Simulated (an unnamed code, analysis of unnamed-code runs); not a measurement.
## BaZrO3 (I4/mcm), nudged elastic band: H transfer from O to O (q = +1)

Aim: the barrier of one jump in BaZrO3 (I4/mcm) at charge +1: H transfer from O to O. The model is a cell of 40 host atoms with 1 H put in; H is the atom that moves.

Calculated with the unnamed code; plane-wave PAW DFT, PBEsol; nudged elastic band between two relaxed defect structures at fixed charge in a uniform background.

## Step 1: The structure

The cell holds 41 atoms: 8 Ba, 8 Zr, 24 O and 1 H. Cell: a = 8.340 Å, b = 8.340 Å, c = 8.380 Å, α = 90.0°, β = 90.0°, γ = 90.0°. It derives from BaZrO3 (space group I4/mcm). Nearest the centre at fractional (0.630, 0.880, 0.500): H41 at 0.49 Å, O32 at 1.40 Å, Zr11 at 1.48 Å, O39 at 1.56 Å, O19 at 2.56 Å, Ba4 at 2.56 Å, O23 at 2.56 Å, Ba8 at 2.56 Å. The cell carries charge +1.

The cell's shortest repeat is 8.3 Å.

## Step 2: Relaxation of the start point, charge +1

The ends come first: from an unrelaxed start the top is counted from too high an energy, and the barrier comes out too low. Small random displacements break the symmetry of the ideal sites, so that the defect can distort if it gains by it. The charge of +1 is set by the electron count, and a uniform background keeps the cell neutral.

qp1_c40k1s.start/input.yaml

```yaml
crystal:
  lattice:
    - [5.89717351, 5.89717351, 0.0]
    - [-5.89717351, 5.89717351, 0.0]
    - [0.0, 0.0, 8.38025348]
  atoms:
    - { symbol: Ba, position: [0.25, 0.25, 0.25] }
    - { symbol: Ba, position: [0.25, 0.75, 0.75] }
    - { symbol: Ba, position: [0.75, 0.25, 0.75] }
    - { symbol: Ba, position: [0.75, 0.75, 0.25] }
    - { symbol: Ba, position: [0.25, 0.25, 0.75] }
    - { symbol: Ba, position: [0.25, 0.75, 0.25] }
    - { symbol: Ba, position: [0.75, 0.25, 0.25] }
    - { symbol: Ba, position: [0.75, 0.75, 0.75] }
    - { symbol: Zr, position: [0.0, 0.0, 0.0] }
    - { symbol: Zr, position: [0.0, 0.5, 0.5] }
    - { symbol: Zr, position: [0.5, 0.0, 0.5] }
    - { symbol: Zr, position: [0.5, 0.5, 0.0] }
    - { symbol: Zr, position: [0.0, 0.0, 0.5] }
    - { symbol: Zr, position: [0.0, 0.5, 0.0] }
    - { symbol: Zr, position: [0.5, 0.0, 0.0] }
    - { symbol: Zr, position: [0.5, 0.5, 0.5] }
    - { symbol: O, position: [0.0, 0.0, 0.75] }
    - { symbol: O, position: [0.0, 0.5, 0.25] }
    - { symbol: O, position: [0.5, 0.0, 0.25] }
    - { symbol: O, position: [0.5, 0.5, 0.75] }
    - { symbol: O, position: [0.0, 0.0, 0.25] }
    - { symbol: O, position: [0.0, 0.5, 0.75] }
    - { symbol: O, position: [0.5, 0.0, 0.75] }
    - { symbol: O, position: [0.5, 0.5, 0.25] }
    - { symbol: O, position: [0.47605345, 0.25, 0.5] }
    - { symbol: O, position: [0.47605345, 0.75, 0.0] }
    - { symbol: O, position: [0.97605345, 0.25, 0.0] }
    - { symbol: O, position: [0.97605345, 0.75, 0.5] }
    - { symbol: O, position: [0.02394655, 0.25, 0.5] }
    - { symbol: O, position: [0.02394655, 0.75, 0.0] }
    - { symbol: O, position: [0.52394655, 0.25, 0.0] }
    - { symbol: O, position: [0.52394655, 0.75, 0.5] }
    - { symbol: O, position: [0.25, 0.47605345, 0.0] }
    - { symbol: O, position: [0.25, 0.97605345, 0.5] }
    - { symbol: O, position: [0.75, 0.47605345, 0.5] }
    - { symbol: O, position: [0.75, 0.97605345, 0.0] }
    - { symbol: O, position: [0.25, 0.02394655, 0.0] }
    - { symbol: O, position: [0.25, 0.52394655, 0.5] }
    - { symbol: O, position: [0.75, 0.02394655, 0.5] }
    - { symbol: O, position: [0.75, 0.52394655, 0.0] }
    - { symbol: H, position: [0.590967, 0.837471, 0.5] }
total_charge: 1
basis:
  ecutwfc: 420
  xc_grid: 2
hamiltonian:
  xc: pbesol
kpoints:
  mp_grid: { grid: [1, 1, 1], shift: [0.25, 0.25, 0.25] }
scf:
  occupations: { method: fixed }
  max_iter: 100
output:
  forces: true
relax:
  f_tol: 0.02
  max_steps: 70
  random_displacement: { amplitude: 0.03, seed: 5720 }
```

Launch:

```console
> dft run input.yaml --threads 32 --pin off --max-ram 84787MiB --backend cuda --events-out ev --progress --plain --runs-dir out --max-vram 78GiB
```

Numbers of over 12 decimals in the logs are rounded to 6 here.

Output:

```text
[... repeated set-up lines and file paths are left out, and long positions are rounded to six places ...]
The last accepted step is kept in <dir> (removed where the run ends without a failure and the disk answers)
Engine: dft, aarch64-unknown-linux-gnu
Pseudopotentials: kind: paw
Pseudopotential: Ba, paw, valence charge 10, recommended cutoff 420 eV (normal), Ba.paw
Pseudopotential: Zr, paw, valence charge 12, recommended cutoff 420 eV (normal), Zr.paw
Pseudopotential: O, paw, valence charge 6, recommended cutoff 420 eV (normal), O.paw
Pseudopotential: H, paw, valence charge 1, recommended cutoff 420 eV (normal), H.paw
Functional definition: PBEsol
  exchange = pbesol_x
  correlation = pbesol_c
[...]
Crystal: 41 atoms, lattice volume = 582.874 Å³
Basis set: ecut = 420 eV, 11397 PW (Γ), exchange–correlation on 120×120×120 points (8 copies of the dense FFT grid, shifted against one another)
Bands: 201, of which v1, the nominal top of the filled ones, is band 160 counted from 1 (159 counted from 0)
Symmetry: 1 space group operations
k-points: 1
Non-local potential: Ba, projectors of the file, l = 0: 3, l = 1: 2, l = 2: 2, l = 3: 2
Non-local potential: Zr, projectors of the file, l = 0: 3, l = 1: 2, l = 2: 2, l = 3: 2
Non-local potential: O, projectors of the file, l = 0: 2, l = 1: 2, l = 2: 1
Non-local potential: H, projectors of the file, l = 0: 2, l = 1: 1
PAW form: soft (Blöchl's): semilocal exchange-correlation on the pseudo side does not see the compensation charge
PAW frozen core: Ba, regenerated for the run's functional, and the local potential with it (the file was generated under x = pbe(κ = 0.804, μ = 0.219515), c = pbe(β = 0.066725))
PAW frozen core: Zr, regenerated for the run's functional, and the local potential with it (the file was generated under x = pbe(κ = 0.804, μ = 0.219515), c = pbe(β = 0.066725))
PAW frozen core: O, regenerated for the run's functional, and the local potential with it (the file was generated under x = pbe(κ = 0.804, μ = 0.219515), c = pbe(β = 0.066725))
PAW one-centre angular grid: Ba, 194 points (default); XC on 64 Gauss nodes
PAW one-centre angular grid: Zr, 590 points (default); XC on 64 Gauss nodes
PAW one-centre angular grid: O, 110 points (default); XC on 64 Gauss nodes
PAW one-centre angular grid: H, 110 points (default); XC on 64 Gauss nodes
Initial density: superposition of atomic densities (neutral atoms scaled as one to the charged cell's electrons: chi_scale 0, normalization atom), corrected by the library's trained network
Initial wavefunctions: pseudopotential atomic-orbital guess
[...]
Functional: x = pbesol(κ = 0.804, μ = 0.123457), c = pbesol(β = 0.046)
SCF iter   1: F=—  HF=-93488.035867 eV  |F-HF|=—  |Δ(HF+E_count)|=         —  Δρ=1.20e-2  dr2=8.35e-1  ethr=1.77e-3  ⟨swp⟩=5.0  Hψ=674  notcnv=0  defer=37
preconditioner: auto → Resta (q_TF=auto, 2.469 Å⁻¹)  ε∞=3.7  [insulator: Δε(μ)=3.193 eV  Ē_g=16.197 eV  n_scr=146 (ndim 8)  ℏωp=26.8 eV  f_vac=0.000  ε∞_Penn≈3.7]
SCF iter   2: F=—  HF=-93487.845287 eV  |F-HF|=—  |Δ(HF+E_count)|=   1.91e-1  Δρ=4.39e-3  dr2=8.11e-2  ethr=2.61e-4  ⟨swp⟩=3.0  Hψ=342  notcnv=0  defer=37
[...]
SCF iter   7: F=-93487.825454 eV  HF=-93487.825457 eV  |F-HF|=3.39e-6  |Δ(HF+E_count)|=   1.84e-6  Δρ=3.39e-5  dr2=5.46e-6  ethr=3.12e-9  ⟨swp⟩=5.0  Hψ=686  notcnv=0
SCF 1 converged in 7 iterations: F = -93487.825454 eV  dr2 = 5.46e-6
  greatest PAW one-centre occupation: 0.996 electrons in one spin orbital (limit 2), on the Zr atom at site 10 (counted from 0), in its partial waves of l = 0
relax step   1: F+E_penalty+E_count = -93487.82545392 eV  Δ(F+E_penalty+E_count) = +0.000e0 eV  max|allowed force component| = 1.109e1 eV/Å  Δτ_max = 0.0000 Å  (7 SCF iters, dr2 threshold 1.00e-5 eV, accepted)
[...]
iter 1 solved again at ethr=4.02e-4 eV; its pass at ethr=3.10e-3 eV (dr2=1.29e0 eV) is discarded
SCF iter   1: F=—  HF=-93490.288404 eV  |F-HF|=—  |Δ(HF+E_count)|=         —  Δρ=1.15e-2  dr2=1.30e0  ethr=4.02e-4  ⟨swp⟩=1.0  Hψ=800  notcnv=0  defer=36
[...]
SCF 2 converged in 7 iterations: F = -93489.933569 eV  dr2 = 6.12e-6
[...]
SCF 3 converged in 6 iterations: F = -93490.630005 eV  dr2 = 1.10e-5
[...]
SCF 4 converged in 5 iterations: F = -93490.799086 eV  dr2 = 3.09e-5
[...]
SCF 5 converged in 6 iterations: F = -93490.829433 eV  dr2 = 1.56e-5
[...]
SCF 6 converged in 5 iterations: F = -93490.850865 eV  dr2 = 2.67e-5
[...]
SCF 7 converged in 6 iterations: F = -93490.857870 eV  dr2 = 1.13e-6
[...]
SCF 8 converged in 7 iterations: F = -93490.858292 eV  dr2 = 4.41e-8
[...]
SCF 9 converged in 7 iterations: F = -93490.858561 eV  dr2 = 1.60e-8
[...]
SCF converged after 7 iterations
[...]
[... 2 atoms left out ...]
  atom  23  O      0.00075973    -0.00511869    -0.00563450
  [... 4 atoms left out ...]
  atom  28  O     -0.00563455     0.00043580    -0.00641021
  [... 3 atoms left out ...]
  atom  32  O     -0.00066615     0.00767109     0.00532199
  [... 6 atoms left out ...]
  atom  39  O      0.00164487     0.00232307    -0.00209635
  [... 1 atom left out ...]
  atom  41  H      0.00289630    -0.01059499    -0.00074596
  max |Σ_I F_I| component: 2.58e-5 eV/Å
--- Relaxed structure (9 steps of the walk, 9 accepted, 0 SCFs on fresh bases) ---
  F+E_penalty+E_count = -93490.85856139 eV   max|allowed force component| = 1.772e-2 eV/Å
  atoms:
    - { symbol: Ba, position: [0.243028, 0.251793, 0.244729] }
    - { symbol: Ba, position: [0.248288, 0.750836, 0.754643] }
    [... 1 atom left out ...]
    - { symbol: Ba, position: [0.757136, 0.747322, 0.230527] }
    [... 3 atoms left out ...]
    - { symbol: Ba, position: [0.758119, 0.746967, 0.769744] }
    [... 2 atoms left out ...]
    - { symbol: Zr, position: [0.488035, 0.015561, 0.499770] }
    [... 1 atom left out ...]
    - { symbol: Zr, position: [-0.005184, -0.003009, 0.499842] }
    [... 5 atoms left out ...]
    - { symbol: O, position: [0.492307, 0.001854, 0.251256] }
    [... 3 atoms left out ...]
    - { symbol: O, position: [0.494429, 0.006081, 0.748483] }
    [... 4 atoms left out ...]
    - { symbol: O, position: [0.963207, 0.748408, 0.498716] }
    [... 3 atoms left out ...]
    - { symbol: O, position: [0.547213, 0.755182, 0.502110] }
    [... 6 atoms left out ...]
    - { symbol: O, position: [0.742162, 0.014915, 0.498665] }
    [... 1 atom left out ...]
    - { symbol: H, position: [0.656338, 0.803062, 0.500326] }
```

The job ended after 3.9 s (1 × NVIDIA GB200 with 32 threads of Arm Neoverse V2, shared host; peak memory 1.2 GiB).

The steps of the relaxation:

```csv
step,energy less that of the first step (eV),largest force component (eV/Å)
1,0.0000,11.0913
2,-2.1081,3.4472
3,-2.8046,1.1670
4,-2.9736,0.4659
5,-3.0040,0.8751
6,-3.0254,0.1694
7,-3.0324,0.0522
8,-3.0328,0.0208
9,-3.0331,0.0177
```

The atoms that moved most (Å, from the sites as typed, ahead of the random displacement, the mean shift of all atoms taken out):

```csv
atom,dx,dy,dz,length
H41,0.584,0.184,0.004,0.612
O32,0.102,0.169,0.018,0.198
Ba8,0.061,0.031,0.166,0.180
Ba4,0.053,0.027,-0.162,0.173
Zr11,-0.167,0.022,-0.001,0.168
O38,-0.074,0.096,-0.005,0.121
O28,-0.071,-0.084,-0.010,0.110
O30,-0.074,-0.074,0.007,0.105
```

Neighbours of H41 at the end:

```csv
atom,distance (Å)
O32,0.994
O39,1.906
Zr11,2.261
Ba4,2.457
Ba8,2.457
O28,2.600
Zr16,2.880
O35,2.882
```

Numbers from this step:

```
free energy                                                                                       : -93490.8586 eV
r.m.s. move of the farther half of the atoms                                                      : 0.05992 Å
largest move from the ideal geometry of this structure, a common shift of the far atoms taken out : 0.6235 Å
```

The relaxation gained 3.033 eV and ended with a largest force component of 0.018 eV/Å.

## Step 3: Relaxation of the end point, charge +1

The end point is relaxed in the same cell and settings, so that the two energies compare. Atoms more than 3.2 Å from the middle of the hop start where the first relaxation left them, the nearer ones on or close to their ideal places, with small random displacements.

qp1_c40k1s.end/input.yaml

```yaml
crystal:
  lattice:
    - [5.89717351, 5.89717351, 0.0]
    - [-5.89717351, 5.89717351, 0.0]
    - [0.0, 0.0, 8.38025348]
  atoms:
    - { symbol: Ba, position: [0.24399823, 0.25084691, 0.24481184] }
    - { symbol: Ba, position: [0.24925793, 0.74989, 0.75472557] }
[... 1 atom line left out ...]
    - { symbol: Ba, position: [0.75, 0.75, 0.25] }
[... 3 atom lines left out ...]
    - { symbol: Ba, position: [0.75, 0.75, 0.75] }
[... 2 atom lines left out ...]
    - { symbol: Zr, position: [0.5, 0.0, 0.5] }
[... 1 atom line left out ...]
    - { symbol: Zr, position: [-0.00421441, -0.0039552, 0.49992402] }
[... 2 atom lines left out ...]
    - { symbol: Zr, position: [0.50076834, 0.49428422, 0.4999125] }
[... 2 atom lines left out ...]
    - { symbol: O, position: [0.5, 0.0, 0.25] }
[... 3 atom lines left out ...]
    - { symbol: O, position: [0.5, 0.0, 0.75] }
[... 4 atom lines left out ...]
    - { symbol: O, position: [0.97605345, 0.75, 0.5] }
[... 3 atom lines left out ...]
    - { symbol: O, position: [0.52394655, 0.75, 0.5] }
[... 1 atom line left out ...]
    - { symbol: O, position: [0.24849621, 0.96245831, 0.50062238] }
[... 4 atom lines left out ...]
    - { symbol: O, position: [0.75, 0.02394655, 0.5] }
[... 1 atom line left out ...]
    - { symbol: H, position: [0.669666, 0.923162, 0.5] }
total_charge: 1
basis:
  ecutwfc: 420
  xc_grid: 2
hamiltonian:
  xc: pbesol
kpoints:
  mp_grid: { grid: [1, 1, 1], shift: [0.25, 0.25, 0.25] }
scf:
  occupations: { method: fixed }
  max_iter: 100
output:
  forces: true
relax:
  f_tol: 0.02
  max_steps: 70
  random_displacement: { amplitude: 0.01, seed: 5720 }
```

Output:

```text
[...]
Crystal: 41 atoms, lattice volume = 582.874 Å³
Basis set: ecut = 420 eV, 11397 PW (Γ), exchange–correlation on 120×120×120 points (8 copies of the dense FFT grid, shifted against one another)
Bands: 201, of which v1, the nominal top of the filled ones, is band 160 counted from 1 (159 counted from 0)
Symmetry: 1 space group operations
k-points: 1
[...]
SCF iter   1: F=—  HF=-93488.283041 eV  |F-HF|=—  |Δ(HF+E_count)|=         —  Δρ=1.22e-2  dr2=9.01e-1  ethr=1.77e-3  ⟨swp⟩=5.0  Hψ=674  notcnv=0  defer=37
[...]
SCF iter   2: F=—  HF=-93488.076070 eV  |F-HF|=—  |Δ(HF+E_count)|=   2.07e-1  Δρ=4.58e-3  dr2=9.35e-2  ethr=2.81e-4  ⟨swp⟩=3.0  Hψ=337  notcnv=0  defer=39
[...]
SCF iter   7: F=-93488.051671 eV  HF=-93488.051673 eV  |F-HF|=1.78e-6  |Δ(HF+E_count)|=   2.81e-8  Δρ=3.85e-5  dr2=6.61e-6  ethr=3.12e-9  ⟨swp⟩=5.0  Hψ=775  notcnv=0
SCF 1 converged in 7 iterations: F = -93488.051671 eV  dr2 = 6.61e-6
[...]
max |Σ_I F_I| component: 1.15e-5 eV/Å
--- Relaxed structure (10 steps of the walk, 9 accepted, 0 SCFs on fresh bases) ---
  F+E_penalty+E_count = -93490.94611315 eV   max|allowed force component| = 8.510e-3 eV/Å
  atoms:
    - { symbol: Ba, position: [0.247458, 0.255443, 0.245217] }
    - { symbol: Ba, position: [0.247416, 0.746414, 0.758234] }
    [... 1 atom left out ...]
    - { symbol: Ba, position: [0.747276, 0.743165, 0.235645] }
    [... 3 atoms left out ...]
    - { symbol: Ba, position: [0.748291, 0.743516, 0.763790] }
    [... 2 atoms left out ...]
    - { symbol: Zr, position: [0.483851, 0.001882, 0.500155] }
    [... 1 atom left out ...]
    - { symbol: Zr, position: [0.011536, 0.001583, 0.500111] }
    [... 5 atoms left out ...]
    - { symbol: O, position: [0.493265, 0.001149, 0.251441] }
    [... 3 atoms left out ...]
    - { symbol: O, position: [0.498571, 0.001105, 0.748529] }
    [... 4 atoms left out ...]
    - { symbol: O, position: [0.952854, 0.754141, 0.499274] }
    [... 3 atoms left out ...]
    - { symbol: O, position: [0.542795, 0.754397, 0.500023] }
    [... 6 atoms left out ...]
    - { symbol: O, position: [0.747725, 0.019719, 0.497486] }
    [... 1 atom left out ...]
    - { symbol: H, position: [0.746764, 0.900793, 0.498754] }
[key lines of the parts left out:]
SCF converged after 5 iterations
```

It took 4.3 s on 1 × NVIDIA GB200 with 32 threads; peak memory 1.1 GiB; 22 s of CPU time.

Step by step:

```csv
step,energy less that of the first step (eV),largest force component (eV/Å)
1,0.0000,9.9060
2,-2.2361,2.4014
3,-2.6790,2.6164
4,-2.8691,0.3158
5,-2.5379,2.0646
6,-2.8855,0.1863
7,-2.8928,0.0707
8,-2.8943,0.0258
9,-2.8944,0.0209
10,-2.8944,0.0085
```

Relaxation step 5 was tried and not accepted.

The atoms that moved most (Å, from the sites as typed, ahead of the random displacement):

```csv
atom,dx,dy,dz,length
H41,0.585,0.323,-0.010,0.668
O28,-0.163,-0.112,-0.006,0.198
O32,0.084,0.137,0.000,0.161
Zr13,0.059,0.126,0.002,0.139
Zr11,-0.108,-0.084,0.002,0.137
Ba4,0.023,-0.056,-0.120,0.134
Ba8,0.027,-0.048,0.116,0.128
Zr16,-0.061,0.054,0.002,0.082
```

Neighbours of H41 at the end:

```csv
atom,distance (Å)
O39,0.992
O32,2.094
O28,2.110
Zr11,2.349
Zr13,2.363
Ba4,2.567
Ba8,2.579
O23,3.060
O17,3.071
O19,3.077
O21,3.088
```

Read from the output:

```yaml
free_energy: -93490.9461 eV
r_m_s_move_of_the_farther_half_of_the_atoms: 0.05255 Å
largest_move_from_the_ideal_geometry_of_this_structure_a_common_shift_of_the_far_atoms_taken_out: 0.6895 Å
```

The relaxation gained 2.894 eV and ended with a largest force component of 0.0085 eV/Å. The end lies 0.088 eV below the start.

(Continued in part 2 of 2.)

[Logs are printed without paths, hosts, clocks, repeated set-up lines and the standing remarks that a program may print on its own settings, such as how far it seeks lower states.]

[Hosts, paths, dates, database ids (printed as entryN), source tags and the programs' standing remarks are cut or masked in the printed files.]
